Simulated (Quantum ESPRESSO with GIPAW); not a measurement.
# From a shielding tensor to span, skew and asymmetry: 15N in PNF2

A GIPAW calculation (PBEsol, plane-wave PAW, Quantum ESPRESSO with GIPAW in a patched development version; no macroscopic shape term) gives this shielding tensor, in ppm and Cartesian axes, for one N site of PNF2 (atom 7; bound to P2; site symmetry m):

```
    131.23        0.00        0.00
      0.00      126.54        7.33
      0.00       20.28      176.82
```

The cell is the Cmc2_1 form of a database entry, atoms relaxed, static and at 0 K.

**Task.** Find the isotropic shielding, the principal values, span and skew, and the reduced anisotropy and asymmetry.

1. The isotropic value is a third of the trace: (131.23 + 126.54 + 176.82) / 3 = 144.9 ppm.

2. Line positions depend to first order on the symmetric part alone, (σ + σᵀ)/2. The antisymmetric part, at most 6.5 ppm here, drops out. Less the isotropic value, the symmetric part is

```
    -13.63        0.00        0.00
      0.00      -18.32       13.80
      0.00       13.80       31.96
```

3. For this traceless matrix D, let p = tr(D²)/6 = 320.7 and q = det(D)/2 = 5291. With φ = arccos(q / p^(3/2)) / 3 = 7.62°, the eigenvalues are 2√p cos(φ + 120°·m): 35.5, -13.6 and -21.9. So σ11 = 123.0, σ22 = 131.2 and σ33 = 180.4 ppm.

4. Span Ω = σ33 − σ11 = 57.4 ppm. Skew κ = 3(σ_iso − σ22)/Ω = 0.71.

5. In the Haeberlen order, zz is the value farthest from σ_iso (180.4), yy the nearest (131.2). The reduced anisotropy is σ_zz − σ_iso = 35.5 ppm and η = (σ_yy − σ_xx)/(σ_zz − σ_iso) = 0.23.

6. From the shielding alone, a static powder pattern of a rigid site is 57.4 ppm wide, with its peak 49.1 ppm from the most shielded edge.

Measured cost of this study's runs, whether or not they are used above (PBEsol, PNF2, 8 atoms, k-mesh 3×3×3, cutoff 55 Ry), all on 4 MPI ranks of Arm Neoverse V1, shared host:

| program | run | wall time |
| --- | --- | --- |
| Quantum ESPRESSO's pw.x | SCF | 21 s |
| Quantum ESPRESSO's gipaw.x | NMR shieldings | 2.1 min |

Each time is that of one step. Some steps read the files of earlier runs, which need not all be listed here.

[Banner, clock, file and message-heading lines were taken out of the pw.x and gipaw.x logs.]

[Logs are printed without paths, hosts, clocks, repeated set-up lines and the standing remarks that a program may print on its own settings, such as how far it seeks lower states.]

[Hosts, paths, dates, database ids (printed as entryN), source tags and the programs' standing remarks are cut or masked in the printed files.]

[This study's Quantum ESPRESSO runs used a patched development version (8.0dev).]
